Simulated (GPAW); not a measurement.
# Fall of the electronic dielectric constant of rutile-type SiO₂ (field along z) under a scissors shift

## What is wanted

Density-functional calculations with PBE place the empty bands of an oxide too low. A common repair is the scissors correction, which raises all empty bands by one energy $\Delta$. Anyone who needs the refractive index or the electronic screening must then know how far the dielectric constant moves, preferably without repeating the sum over states.

The substance here is stishovite, the dense tetragonal form of SiO₂ with six-coordinated silicon; the numbers don't apply to quartz or to amorphous oxide films. Only the electronic part is treated. The low-frequency constant also contains a contribution from the lattice.

## Model

In a static field $F$ along $z$, called $x$ in the matrix elements below, second-order perturbation theory lowers the energy of the crystal, both spins counted, by

$$2e^2F^2\sum_{k,v,c}\frac{|\langle c|x|v\rangle|^2}{E_{cv}},\qquad E_{cv}=E_c-E_v .$$

The derivative with respect to $F$ gives the dipole moment. Division by the volume $N_kV$ gives the polarization $P$, and $\varepsilon-1=4\pi P/F$ in Gaussian units:

$$\varepsilon(0)-1=\frac{16\pi e^2}{N_kV}\sum_{k,v,c}\frac{|\langle c|x|v\rangle|^2}{E_{cv}} .$$

The first approximation is that the electrons respond independently to the macroscopic field, without local fields. At photon energy $E$, the factor $2/E_{cv}$ becomes

$$\frac{1}{E_{cv}-E}+\frac{1}{E_{cv}+E}=\frac{2E_{cv}}{E_{cv}^2-E^2}.$$

Let $w_i$ be the fraction of $\varepsilon(0)-1$ due to transition $i$, so that $\sum_i w_i=1$. Then

$$\varepsilon(E)-1=[\varepsilon(0)-1]\sum_i w_i\frac{E_i^2}{E_i^2-E^2}.$$

The scissors operator leaves the orbitals, and with them the position matrix elements, unchanged. Only the denominators grow:

$$\varepsilon_\Delta(0)-1=[\varepsilon(0)-1]\sum_i w_i\frac{E_i}{E_i+\Delta}.$$

In the velocity form, the velocity matrix elements must be enlarged by $(E_i+\Delta)/E_i$, because the scissors operator does not commute with position. Leaving them fixed would give the cube of each factor and, for a small shift, three times the proper fall.

The second approximation replaces all $E_i$ by one energy $E_0$. The dispersion below the edge fixes it:

$$q=\frac{\varepsilon(0)-1}{\varepsilon(E_b)-1}=1-\frac{E_b^2}{E_0^2},\qquad E_0=\frac{E_b}{\sqrt{1-q}},$$

and the shift then scales the susceptibility by

$$f=\frac{E_0}{E_0+\Delta}.$$

The direction of the error is known beforehand. With $u=1/E_i$ and averages over $w_i$,

$$\left\langle\frac{1}{1+\Delta u}\right\rangle\ \ge\ \frac{1}{1+\Delta\langle u\rangle}\ \ge\ \frac{1}{1+\Delta\sqrt{\langle u^2\rangle}} .$$

The left side is the exact factor. The right side is $f$ when $E_0$ is taken from the dispersion at small $E_b$, where $1/E_0^2=\langle u^2\rangle$. A finite $E_b$ gives more weight to the low transitions and lowers $E_0$ further. The model therefore always makes $\varepsilon$ fall too far, unless all transitions have the same energy.

## Working

The measured crystal structure was taken from the Crystallography Open Database. The shift is a chosen value, not a computed self-energy.

| quantity | symbol | value | unit | origin |
| --- | --- | --- | --- | --- |
| origin of the cell | $\text{cell}$ | measured (diffraction) | – | structure |
| k-point mesh of the calculation | $\mathbf{k}$ | 7×7×11 | – | setting of the run |
| Lorentzian broadening of the spectrum | $\eta$ | 0.15 | eV | setting of the run |
| least direct gap on the mesh | $E_g^{dir}$ | 5.637 | eV | computed [1] |
| scissors shift | $\Delta$ | 1.6 | eV | chosen condition |
| static ε₁, unshifted, without local fields | $\varepsilon(0)$ | 3.5243 | – | computed [2] |
| photon energy below the edge | $E_b$ | 2.819 | eV | chosen condition |
| ε₁ there, unshifted | $\varepsilon(E_b)$ | 3.6413 | – | computed [2] |
| static ε₁, unshifted, with local fields (RPA) | $\varepsilon_{LF}(0)$ | 3.374 | – | computed [2] |

[1] Computed: GPAW 26.7.0, DFT, PBE, plane-wave PAW (GPAW data sets), scalar-relativistic, bands on a dense mesh at fixed density.

[2] Computed: GPAW 26.7.0, DFT, PBE, plane-wave PAW (GPAW data sets), scalar-relativistic, linear-response TDDFT, optical limit.

The ratio of the susceptibilities is

$$q=\frac{3.5243-1}{3.6413-1}=0.95570 .$$

The oscillator energy follows:

$$E_0=\frac{2.819\ \text{eV}}{\sqrt{1-0.95570}}=13.4\ \text{eV}.$$

This is more than twice the least direct gap, so most of the response comes from transitions far above the edge. The scaling factor is

$$f=\frac{13.4\ \text{eV}}{13.4\ \text{eV}+1.600\ \text{eV}}=0.8933 .$$

Without local fields,

$$\varepsilon_\Delta(0)=1+(3.5243-1)\times0.8933=3.255,$$

a fall of 0.269. If the same factor is applied to the constant with local fields,

$$\varepsilon_{\Delta,LF}(0)=1+(3.374-1)\times0.8933=3.121,$$

a fall of 0.253. The refractive index for light polarized along $z$ is $n=\sqrt{\varepsilon}$, and its relative fall is

$$-\frac{\delta n}{n}=1-\sqrt{\frac{3.121}{3.374}}=3.8\,\%.$$

A cruder bound puts all the strength at the least direct gap. Without local fields it gives

$$\varepsilon_{\min}=1+\frac{(3.5243-1)\times5.637\ \text{eV}}{5.637\ \text{eV}+1.600\ \text{eV}}=1+\frac{14.23}{7.237}=2.966 .$$

| quantity | estimate | reference | unit | estimate less reference |
| --- | --- | --- | --- | --- |
| without local fields, against the sum over states with shifted bands | 3.255 | 3.264 (a) | – | −0.0090 (−0.3 %) |
| with local fields, against the RPA calculation with shifted bands | 3.121 | 3.137 (a) | – | −0.016 (−0.5 %) |

(a) Full calculation, as in [2].

## Answer and doubt

For a shift of 1.6 eV, the electronic dielectric constant with local fields falls by about 0.25 in the estimate and by about 0.24 in the full calculation. The references use the same PBE orbitals and the same shift, so they test the one-oscillator shortcut, not the corrected bands.

The errors should be judged against the fall itself. Without local fields the estimate exceeds the computed fall of about 0.26 by 0.009, or about 3.5 %. The sign is the one derived above, and an effective energy about half an electronvolt higher would remove the difference. The broadening is no likely cause, since $E_b$ lies many times $\eta$ below the edge.

With local fields the excess is 0.016, or about 7 % of the fall. The additional error comes from using the same $f$ for the local-field correction. To see this, keep one short-wave field component $F_1$ beside the macroscopic field $F$, with response coefficients $a$, $b$ and $d$. No external source drives $F_1$, so $bF+(1+d)F_1=0$, and

$$\varepsilon_{LF}=1+a-\frac{b^2}{1+d}.$$

If the shift multiplies $a$, $b$ and $d$ by $f$, the last term is multiplied by $f^2(1+d)/(1+fd)$, which lies between $f^2$ and $f$. The correction should thus shrink by something between 11 % and 20 %. In the full calculations this correction, the difference between the constants without and with local fields, starts at about 0.15 and shrinks by about 15 %. The estimate shrinks it by only about 11 %, which accounts for the remaining 0.007.

The larger doubt for use lies in $\Delta$. The derivative of the model is about −0.14 per electronvolt, and PBE gaps of wide-gap oxides are commonly too small by a few electronvolts. An error of 1 eV in the shift therefore matters far more than the shortcut. The attraction between electron and hole, absent here, would raise the constant again, so 3.121 should not be used as a prediction of the measured value.

## What would do better

A quasiparticle calculation would replace the chosen shift and show whether it is the same for all bands. A Bethe–Salpeter calculation on those bands would add the electron–hole attraction. For an optical design, a measurement of the index of a stishovite crystal along $z$, at several wavelengths in the transparent range, would settle the value directly.

## Rule of thumb

A scissors shift lowers $\varepsilon-1$ by the fraction $\Delta/(E_0+\Delta)$, with $E_0$ taken from the dispersion below the edge. Putting the gap in place of $E_0$ would here more than double the fall. The rule holds for a rigid shift with unchanged orbitals and for $E_b$ well below the edge. It overstates the fall without local fields, and the more so the wider the transitions are spread in energy.

Measured cost of this study's runs, whether or not they are used above (GPAW, PBE, SiO2, 6 atoms, cutoff 500 eV), on shared hosts:

| run | k-mesh | local-field cutoff | hardware | wall time |
| --- | --- | --- | --- | --- |
| SCF | 6×6×8 | – | 1 thread of Arm Neoverse N1 | 47 s |
| states at fixed density | 7×7×11 | – | 1 thread of Arm Neoverse N1 | 3 min |
| dielectric function | 7×7×11 | 50 eV | 1 thread of Arm Neoverse N1 | 28 s |
| dielectric function | 7×7×11 | 50 eV | 1 thread of Arm Neoverse V1 | 19 s |

Each time is that of one step. Some steps read the files of earlier runs, which need not all be listed here.
